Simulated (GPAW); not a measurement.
# Near-edge structure at the Al K edge of AlHO2 (delta-AlOOH, Pmn2_1)

How does the Al K edge of AlHO2 (delta-AlOOH, Pmn2_1) move when the bonds are compressed or stretched?

Main program and level: GPAW 26.7.0; X-ray absorption from dipole matrix elements to empty bands, plane-wave PAW LDA.

This is a report of a sequence of runs, with most program output left out.

### Step 1. Starting point

It takes space group Pmn2_1 (No. 31, orthorhombic). The conventional cell has a = 2.832 Å, b = 4.224 Å, c = 4.712 Å, α = 90.00°, β = 90.00°, γ = 90.00°. Nearest to Al lie 6 O at 1.86 to 2.03 Å. Nearest to O lie 1 H at 1.05 Å and 3 Al at 1.96 to 2.03 Å. Nearest to O lie 1 H at 1.50 Å and 3 Al at 1.86 to 1.88 Å. Nearest to H lie 1 O at 1.05 Å. Farther neighbours and most contacts between anions are not listed.

As a file:

```
Al O H
1.0
     2.83203    0.00000    0.00000
     0.00000    4.22417    0.00000
     0.00000    0.00000    4.71247
Al O H
2 4 2
Cartesian
  1.4160 1.1612 2.3562
  0.0000 3.0629 0.0000
  1.4160 4.2208 4.0197
  0.0000 0.0034 1.6635
  1.4160 2.1066 0.7351
  0.0000 2.1176 3.0914
  1.4160 0.8440 4.6342
  0.0000 3.3802 2.2780
```

### Step 2. The field without a hole

A plain self-consistent run shows whether there is a gap, which decides the set-up of the core-hole run.

Contents of scf.py:

```python
import numpy as np
from ase import Atoms
from ase.parallel import parprint, paropen
from gpaw import GPAW, PW, FermiDirac, Mixer, MixerDif, setup_paths
from gpaw.test import gen
setup_paths.insert(0, '.')
gen('Al', name='nch1s', xcname='LDA', corehole=(1, 0, 0), write_xml=True)
from gpaw.mpi import world
world.barrier()

atoms = Atoms('Al2O4H2',
    cell=[[2.83203, 0, 0],
     [0, 4.22417, 0],
     [0, 0, 4.71247]],
    scaled_positions=[[0.5, 0.2749, 0.5],
     [0, 0.7251, 0],
     [0.5, 0.9992, 0.853],
     [0, 0.0008, 0.353],
     [0.5, 0.4987, 0.156],
     [0, 0.5013, 0.656],
     [0.5, 0.1998, 0.9834],
     [0, 0.8002, 0.4834]],
    pbc=True)
atoms.calc = calc = GPAW(legacy_gpaw=True, mode=PW(500), xc='LDA', setups={0: 'nch1s'},
    kpts={'size': (9, 6, 5), 'gamma': True}, occupations=FermiDirac(0.05),
    charge=0, mixer=Mixer(0.1, 5, 50), maxiter=150,
    convergence={'density': 0.0001}, txt='scf.txt')
energy = atoms.get_potential_energy() + calc.get_reference_energy()
ef = calc.get_fermi_level()
out = dict(energy=energy, fermi=ef, forces=atoms.get_forces().tolist())
parprint(f'all-electron energy {energy:.4f} eV, Fermi level {ef:.4f} eV')
ev = np.array([[calc.get_eigenvalues(k, s) for k in range(len(calc.get_ibz_k_points()))] for s in range(calc.get_number_of_spins())])
out['homo'], out['lumo'], out['counts'] = ev[ev < ef].max(), ev[ev > ef].min(), sorted(set((ev < ef).sum((0, 2)).tolist()))
out['filled'] = (ev[:, 0] < ef).sum(1).tolist()
import json
with paropen('out.json', 'w') as f:
    json.dump(out, f)
```

Launch:

```console
$ OMP_NUM_THREADS=1 mpirun -n 2 gpaw python scf.py
```

It took 31 s on 2 MPI ranks of Arm Neoverse V1, shared host; peak memory 0.22 GiB.

The mesh shows a gap of 5.91 eV, so the hole is first treated in a charged cell, without the excited electron.

### Step 3. Supercell without a hole, the energy reference

The photon energy needs a difference of total energies, so the cell and mesh of the coming hole run are first run without a hole.

Changes to scf.py since step 2:

```diff
@@ -10,17 +10,25 @@
 
-atoms = Atoms('Al2O4H2',
-    cell=[[2.83203, 0, 0],
-     [0, 4.22417, 0],
-     [0, 0, 4.71247]],
-    scaled_positions=[[0.5, 0.2749, 0.5],
-     [0, 0.7251, 0],
-     [0.5, 0.9992, 0.853],
-     [0, 0.0008, 0.353],
-     [0.5, 0.4987, 0.156],
-     [0, 0.5013, 0.656],
-     [0.5, 0.1998, 0.9834],
-     [0, 0.8002, 0.4834]],
+atoms = Atoms('Al4O8H4',
+    cell=[[-2.83203, 4.22417, 0],
+     [-2.83203, -4.22417, 0],
+     [2.83203, 0, 4.71247]],
+    scaled_positions=[[0.13745, 0.86255, 0.5],
+     [0.63745, 0.36255, 0.5],
+     [0.36255, 0.63745, 0],
+     [0.86255, 0.13745, 0],
+     [0.6761, 0.6769, 0.853],
+     [0.1761, 0.1769, 0.853],
+     [0.1769, 0.1761, 0.353],
+     [0.6769, 0.6761, 0.353],
+     [0.07735, 0.57865, 0.156],
+     [0.57735, 0.07865, 0.156],
+     [0.57865, 0.07735, 0.656],
+     [0.07865, 0.57735, 0.656],
+     [0.3416, 0.1418, 0.9834],
+     [0.8416, 0.6418, 0.9834],
+     [0.6418, 0.8416, 0.4834],
+     [0.1418, 0.3416, 0.4834]],
     pbc=True)
 atoms.calc = calc = GPAW(legacy_gpaw=True, mode=PW(500), xc='LDA', setups={0: 'nch1s'},
-    kpts={'size': (9, 6, 5), 'gamma': True}, occupations=FermiDirac(0.05),
+    kpts={'size': (4, 4, 4), 'gamma': True}, occupations=FermiDirac(0.02),
     charge=0, mixer=Mixer(0.1, 5, 50), maxiter=150,
```

Wall time 80 s (2 MPI ranks); peak memory 0.3 GiB; 2.7 min of CPU time.

Reference energy: -42698.933 eV with the cores included.

### Step 4. Spectrum with FCH, Al atom 1

The holes are 5.1 Å apart. In GPAW the data set carries the hole's charge, so charge=0 means a charged cell and charge=-1 a neutral one. The excited electron is left out and a uniform background balances the charge. After the field has converged, empty bands are computed with the density fixed and the dipole matrix elements are summed.

The absorber has 2 O at 1.86 Å, 1 O at 1.88 Å, 2 O at 1.96 Å and 1 O at 2.03 Å (distorted octahedral, site symmetry m).

Contents of xas.py:

```python
import numpy as np
from ase import Atoms
from ase.parallel import parprint, paropen
from gpaw import GPAW, PW, FermiDirac, Mixer, MixerDif, setup_paths
from gpaw.test import gen
setup_paths.insert(0, '.')
gen('Al', name='fch1s', xcname='LDA', corehole=(1, 0, 1), write_xml=True)
from gpaw.mpi import world
world.barrier()

atoms = Atoms('Al4O8H4',
    cell=[[-2.83203, 4.22417, 0],
     [-2.83203, -4.22417, 0],
     [2.83203, 0, 4.71247]],
    scaled_positions=[[0.13745, 0.86255, 0.5],
     [0.63745, 0.36255, 0.5],
     [0.36255, 0.63745, 0],
     [0.86255, 0.13745, 0],
     [0.6761, 0.6769, 0.853],
     [0.1761, 0.1769, 0.853],
     [0.1769, 0.1761, 0.353],
     [0.6769, 0.6761, 0.353],
     [0.07735, 0.57865, 0.156],
     [0.57735, 0.07865, 0.156],
     [0.57865, 0.07735, 0.656],
     [0.07865, 0.57735, 0.656],
     [0.3416, 0.1418, 0.9834],
     [0.8416, 0.6418, 0.9834],
     [0.6418, 0.8416, 0.4834],
     [0.1418, 0.3416, 0.4834]],
    pbc=True)
atoms.calc = calc = GPAW(legacy_gpaw=True, mode=PW(500), xc='LDA', setups={0: 'fch1s'},
    kpts={'size': (4, 4, 4), 'gamma': True}, occupations=FermiDirac(0.02),
    charge=0, mixer=Mixer(0.1, 5, 50), maxiter=150,
    convergence={'density': 0.0001}, txt='scf.txt')
energy = atoms.get_potential_energy() + calc.get_reference_energy()
ef = calc.get_fermi_level()
out = dict(energy=energy, fermi=ef, forces=atoms.get_forces().tolist())
parprint(f'all-electron energy {energy:.4f} eV, Fermi level {ef:.4f} eV')
ev = np.array([[calc.get_eigenvalues(k, s) for k in range(len(calc.get_ibz_k_points()))] for s in range(calc.get_number_of_spins())])
out['homo'], out['lumo'], out['counts'] = ev[ev < ef].max(), ev[ev > ef].min(), sorted(set((ev < ef).sum((0, 2)).tolist()))
out['filled'] = (ev[:, 0] < ef).sum(1).tolist()

from ase.units import Ha
from gpaw.xas import dipole_matrix_elements
nb = int(calc.get_number_of_electrons() / 2) + 70
top, nb = nb, nb + 8 + nb // 12
nscf = calc.fixed_density(kpts={'size': (5, 5, 5), 'gamma': True}, nbands=nb,
    convergence={'bands': top, 'eigenstates': 1e-5}, maxiter=60, txt='nscf.txt')
cell = atoms.cell.array
ops = [cell.T @ U.T @ np.linalg.inv(cell.T) for U in nscf.wfs.kd.symmetry.op_scc]
filled = [32]  # bands filled in the ground state, by spin
E = np.arange(-6, 34, 0.1)
fwhm = np.interp(E, [4, 25], [0.9, 3.5])
Y, X, zero, highest = 0, 0, 1e9, 1e9
for spin in range(nscf.get_number_of_spins()):
    wfs = nscf.wfs
    A = dipole_matrix_elements(wfs.setups[0])
    eps = np.zeros((wfs.kd.nibzkpts, nb))
    d = np.zeros((3, A.shape[1], wfs.kd.nibzkpts, nb), complex)
    for kpt in wfs.kpt_u:
        if kpt.s == spin and 0 in kpt.P_ani:
            eps[kpt.k] = kpt.eps_n * Ha
            d[:, :, kpt.k] = (kpt.weight * wfs.nspins / 2) ** 0.5 * np.inner(A, kpt.P_ani[0])
    world.sum(eps)
    world.sum(d)
    T = np.einsum('amkn,bmkn->abkn', d, d.conj()).real
    T = sum(np.einsum('ai,ijkn,bj->abkn', R, T, R) for R in ops) / len(ops)
    empty = np.ones_like(eps, bool) & (np.arange(nb) >= filled[spin])
    zero, highest = min(zero, eps[empty].min()), min(highest, eps[:, top - 1].min())
    lines = [(eps, T, empty)] if spin == 0 else lines + [(eps, T, empty)]
for eps, T, empty in lines:
    f = np.einsum('aakn->akn', T).reshape(3, -1)
    x = eps.ravel() - zero
    w = np.interp(x, E, fwhm) / 2.35482
    g = np.exp(-0.5 * ((E[:, None] - x) / w) ** 2) / (w * (2 * np.pi) ** 0.5)
    Y = Y + (f * empty.ravel()) @ g.T
    X = X + (f * ~empty.ravel()) @ g.T
out.update(E=E.round(2).tolist(), xas=Y.tolist(), xes=X.tolist(), zero=zero, valid=highest - zero, nk=len(eps), nb=nb)
for i in range(0, len(E), 10):
    parprint(f'{E[i]:7.2f}', *(f'{v:10.3e}' for v in Y[:, i]))
import json
with paropen('out.json', 'w') as f:
    json.dump(out, f)
```

Launch:

```console
$ OMP_NUM_THREADS=1 mpirun -n 2 gpaw python xas.py
```

Elapsed: 5.6 min, on 2 MPI ranks; peak memory 0.59 GiB.

The Al K spectrum, Al atom 1, full core hole (charged cell) (energy from the lowest empty level; intensity scaled to a mean of 1 over the first 20 eV; polarised curves are means over the symmetry-equivalent atoms):

```
E (eV)  isotropic  ε ∥ x  ε ∥ y  ε ∥ z
  -2.0       0.00   0.00   0.00   0.00
  -1.0       0.00   0.00   0.00   0.00
   0.0       0.01   0.00   0.01   0.00
   1.0       0.10   0.02   0.22   0.07
   2.0       0.17   0.02   0.39   0.09
   3.0       0.96   0.29   1.45   1.12
   4.0       3.08   2.42   3.28   3.56
   5.0       2.89   2.44   2.96   3.26
   6.0       1.58   1.86   1.21   1.67
   7.0       2.13   2.61   1.84   1.93
   8.0       2.18   3.26   1.64   1.66
   9.0       1.44   1.93   1.36   1.03
  10.0       0.83   0.84   0.98   0.68
  11.0       0.59   0.59   0.51   0.66
  12.0       0.39   0.47   0.26   0.42
  13.0       0.37   0.55   0.30   0.26
  14.0       0.44   0.59   0.42   0.31
  15.0       0.48   0.51   0.49   0.43
  16.0       0.52   0.43   0.55   0.57
  17.0       0.51   0.37   0.56   0.61
  18.0       0.48   0.33   0.53   0.59
  19.0       0.49   0.35   0.49   0.62
  20.0       0.51   0.42   0.45   0.67
  21.0       0.54   0.50   0.45   0.67
  22.0       0.54   0.53   0.50   0.58
  23.0       0.52   0.52   0.56   0.48
  24.0       0.51   0.51   0.60   0.43
  25.0       0.53   0.51   0.66   0.43
  26.0       0.57   0.52   0.72   0.47
  27.0       0.58   0.51   0.72   0.52
  28.0       0.54   0.46   0.63   0.51
```

Main maxima below 24 eV (height): 1.6 eV (0.21), 4.5 eV (3.37) and 7.5 eV (2.29). A K edge sees empty p states on the absorber.

The hole costs E(hole) − E(ground) = 1556.96 eV, and the lowest empty level of the hole cell on the spectrum's mesh lies at 10.08 eV, which puts the zero at 1567.04 eV. One term is added: -13.88 eV, since the hole is spin-paired here and a spin-polarised one costs that much less in the free atom (computed apart). The photon energy is then 1553.16 eV. The tabulated edge of the element is 1559 eV. The functional and the charged cell's background leave an error in such absolute values: in the free atom LDA prices this hole 7.2 eV below PBE (computed apart), and PBE is itself good to a few eV.

### Step 5. Reference energy of the supercell

The cell and mesh change for the next run, so it gets a reference energy of its own.

The cell differs from the one that the last finished run ended in (a 5.086 → 4.928 Å, b 5.086 → 4.928 Å, c 5.498 → 5.328 Å).

Changes to scf.py since step 3:

```diff
@@ -11,5 +11,5 @@
 atoms = Atoms('Al4O8H4',
-    cell=[[-2.83203, 4.22417, 0],
-     [-2.83203, -4.22417, 0],
-     [2.83203, 0, 4.71247]],
+    cell=[[-2.74438464, 4.09344084, 0],
+     [-2.74438464, -4.09344084, 0],
+     [2.74438464, 0, 4.56662899]],
     scaled_positions=[[0.13745, 0.86255, 0.5],
@@ -32,3 +32,3 @@
 atoms.calc = calc = GPAW(legacy_gpaw=True, mode=PW(500), xc='LDA', setups={0: 'nch1s'},
-    kpts={'size': (4, 4, 4), 'gamma': True}, occupations=FermiDirac(0.02),
+    kpts={'size': (5, 5, 5), 'gamma': True}, occupations=FermiDirac(0.02),
     charge=0, mixer=Mixer(0.1, 5, 50), maxiter=150,
```

Launch:

```console
$ OMP_NUM_THREADS=1 mpirun -n 2 gpaw python scf.py
```

The job ended after 2.2 min (2 MPI ranks; peak memory 0.34 GiB; 4.3 min of CPU time).

Reference energy: -42698.399 eV with the cores included.

### Step 6. Spectrum with FCH, Al atom 1

Shorter bonds are expected to push antibonding states and scattering resonances up, and longer ones down; the cell is scaled to test that.

Changed against the first core-hole run: volume scale from 1 to 0.91; the field's mesh follows (4×4×4 to 5×5×5).

Changes to xas.py since step 4:

```diff
@@ -11,5 +11,5 @@
 atoms = Atoms('Al4O8H4',
-    cell=[[-2.83203, 4.22417, 0],
-     [-2.83203, -4.22417, 0],
-     [2.83203, 0, 4.71247]],
+    cell=[[-2.74438464, 4.09344084, 0],
+     [-2.74438464, -4.09344084, 0],
+     [2.74438464, 0, 4.56662899]],
     scaled_positions=[[0.13745, 0.86255, 0.5],
@@ -32,3 +32,3 @@
 atoms.calc = calc = GPAW(legacy_gpaw=True, mode=PW(500), xc='LDA', setups={0: 'fch1s'},
-    kpts={'size': (4, 4, 4), 'gamma': True}, occupations=FermiDirac(0.02),
+    kpts={'size': (5, 5, 5), 'gamma': True}, occupations=FermiDirac(0.02),
     charge=0, mixer=Mixer(0.1, 5, 50), maxiter=150,
@@ -45,5 +45,5 @@
 from gpaw.xas import dipole_matrix_elements
-nb = int(calc.get_number_of_electrons() / 2) + 70
+nb = int(calc.get_number_of_electrons() / 2) + 64
 top, nb = nb, nb + 8 + nb // 12
-nscf = calc.fixed_density(kpts={'size': (5, 5, 5), 'gamma': True}, nbands=nb,
+nscf = calc.fixed_density(kpts={'size': (6, 6, 6), 'gamma': True}, nbands=nb,
     convergence={'bands': top, 'eigenstates': 1e-5}, maxiter=60, txt='nscf.txt')
```

Launch:

```console
$ OMP_NUM_THREADS=1 mpirun -n 2 gpaw python xas.py
```

Run time: 8.7 min. Hardware: 2 MPI ranks; peak memory 0.76 GiB; 17 min of CPU time.

```
E (eV)  first run  this run
  -2.0       0.00      0.00
  -1.0       0.00      0.00
   0.0       0.01      0.01
   1.0       0.10      0.14
   2.0       0.17      0.29
   3.0       0.96      1.62
   4.0       3.08      3.00
   5.0       2.89      2.10
   6.0       1.58      1.64
   7.0       2.13      1.96
   8.0       2.18      2.12
   9.0       1.44      1.51
  10.0       0.83      0.87
  11.0       0.59      0.59
  12.0       0.39      0.37
  13.0       0.37      0.39
  14.0       0.44      0.49
  15.0       0.48      0.53
  16.0       0.52      0.54
  17.0       0.51      0.52
  18.0       0.48      0.48
  19.0       0.49      0.47
  20.0       0.51      0.50
  21.0       0.54      0.54
  22.0       0.54      0.55
  23.0       0.52      0.53
  24.0       0.51      0.50
  25.0       0.53      0.51
```

This run also has another mesh (6×6×6 against 5×5×5), so the 16 % r.m.s. difference can't be laid on the changed setting alone. The highest intensity below 16 eV goes from 4.5 eV (3.37) to 4.1 eV (3.02).

The photon energy of the zero moves by +0.70 eV.

### Step 7. Reference energy of the supercell

The cell differs from the one that the last finished run ended in (a 4.928 → 5.034 Å, b 4.928 → 5.034 Å, c 5.328 → 5.442 Å).

Changes to scf.py since step 5:

```diff
@@ -11,5 +11,5 @@
 atoms = Atoms('Al4O8H4',
-    cell=[[-2.74438464, 4.09344084, 0],
-     [-2.74438464, -4.09344084, 0],
-     [2.74438464, 0, 4.56662899]],
+    cell=[[-2.80342168, 4.1814987, 0],
+     [-2.80342168, -4.1814987, 0],
+     [2.80342168, 0, 4.66486604]],
     scaled_positions=[[0.13745, 0.86255, 0.5],
@@ -32,3 +32,3 @@
 atoms.calc = calc = GPAW(legacy_gpaw=True, mode=PW(500), xc='LDA', setups={0: 'nch1s'},
-    kpts={'size': (5, 5, 5), 'gamma': True}, occupations=FermiDirac(0.02),
+    kpts={'size': (4, 4, 4), 'gamma': True}, occupations=FermiDirac(0.02),
     charge=0, mixer=Mixer(0.1, 5, 50), maxiter=150,
```

Launch:

```console
$ OMP_NUM_THREADS=1 mpirun -n 2 gpaw python scf.py
```

Wall time 77 s (2 MPI ranks); peak memory 0.3 GiB.

Reference energy: -42698.944 eV with the cores included.

### Step 8. Spectrum with FCH, Al atom 1

Changed against the first core-hole run: volume scale from 1 to 0.97.

Changes to xas.py since step 6:

```diff
@@ -11,5 +11,5 @@
 atoms = Atoms('Al4O8H4',
-    cell=[[-2.74438464, 4.09344084, 0],
-     [-2.74438464, -4.09344084, 0],
-     [2.74438464, 0, 4.56662899]],
+    cell=[[-2.80342168, 4.1814987, 0],
+     [-2.80342168, -4.1814987, 0],
+     [2.80342168, 0, 4.66486604]],
     scaled_positions=[[0.13745, 0.86255, 0.5],
@@ -32,3 +32,3 @@
 atoms.calc = calc = GPAW(legacy_gpaw=True, mode=PW(500), xc='LDA', setups={0: 'fch1s'},
-    kpts={'size': (5, 5, 5), 'gamma': True}, occupations=FermiDirac(0.02),
+    kpts={'size': (4, 4, 4), 'gamma': True}, occupations=FermiDirac(0.02),
     charge=0, mixer=Mixer(0.1, 5, 50), maxiter=150,
@@ -45,3 +45,3 @@
 from gpaw.xas import dipole_matrix_elements
-nb = int(calc.get_number_of_electrons() / 2) + 64
+nb = int(calc.get_number_of_electrons() / 2) + 68
 top, nb = nb, nb + 8 + nb // 12
```

Launch:

```console
$ OMP_NUM_THREADS=1 mpirun -n 2 gpaw python xas.py
```

Elapsed: 8.7 min, on 2 MPI ranks; peak memory 0.77 GiB.

```
E (eV)  first run  this run
  -2.0       0.00      0.00
  -1.0       0.00      0.00
   0.0       0.01      0.01
   1.0       0.10      0.12
   2.0       0.17      0.19
   3.0       0.96      1.17
   4.0       3.08      3.11
   5.0       2.89      2.61
   6.0       1.58      1.58
   7.0       2.13      2.09
   8.0       2.18      2.16
   9.0       1.44      1.47
  10.0       0.83      0.84
  11.0       0.59      0.59
  12.0       0.39      0.38
  13.0       0.37      0.38
  14.0       0.44      0.46
  15.0       0.48      0.49
  16.0       0.52      0.52
  17.0       0.51      0.51
  18.0       0.48      0.48
  19.0       0.49      0.48
  20.0       0.51      0.51
  21.0       0.54      0.54
  22.0       0.54      0.54
  23.0       0.52      0.52
  24.0       0.51      0.51
  25.0       0.53      0.53
  26.0       0.57      0.56
  27.0       0.58      0.59
```

This run also has another mesh (6×6×6 against 5×5×5), so the 5 % r.m.s. difference can't be laid on the changed setting alone. The highest intensity below 16 eV goes from 4.5 eV (3.37) to 4.4 eV (3.27).

The photon energy of the zero moves by +0.22 eV.

### Step 9. Reference energy of the supercell

The cell changes for the next run, so it gets a reference energy of its own.

The cell differs from the one that the last finished run ended in (a 5.034 → 5.234 Å, b 5.034 → 5.234 Å, c 5.442 → 5.658 Å).

Changes to scf.py since step 7:

```diff
@@ -11,5 +11,5 @@
 atoms = Atoms('Al4O8H4',
-    cell=[[-2.80342168, 4.1814987, 0],
-     [-2.80342168, -4.1814987, 0],
-     [2.80342168, 0, 4.66486604]],
+    cell=[[-2.91456234, 4.34727273, 0],
+     [-2.91456234, -4.34727273, 0],
+     [2.91456234, 0, 4.849803]],
     scaled_positions=[[0.13745, 0.86255, 0.5],
```

Launch:

```console
$ OMP_NUM_THREADS=1 mpirun -n 2 gpaw python scf.py
```

Run time: 80 s. Hardware: 2 MPI ranks; peak memory 0.31 GiB; 2.7 min of CPU time.

Reference energy: -42698.176 eV with the cores included.

(Part 1 of 2 ends here.)

[Logs are printed without paths, hosts, clocks, repeated set-up lines and the standing remarks that a program may print on its own settings, such as how far it seeks lower states.]

[Hosts, paths, dates, database ids (printed as entryN), source tags and the programs' standing remarks are cut or masked in the printed files.]

[Lists of maxima count a maximum above −3 eV only where it reaches 4 % of the highest in the window and stands out from its surroundings by 2 % of it (1.5 % where it reaches 55 %); shoulders and weaker maxima are passed over, and of the rest the first, up to two pre-edge ones and the few strongest are named.]
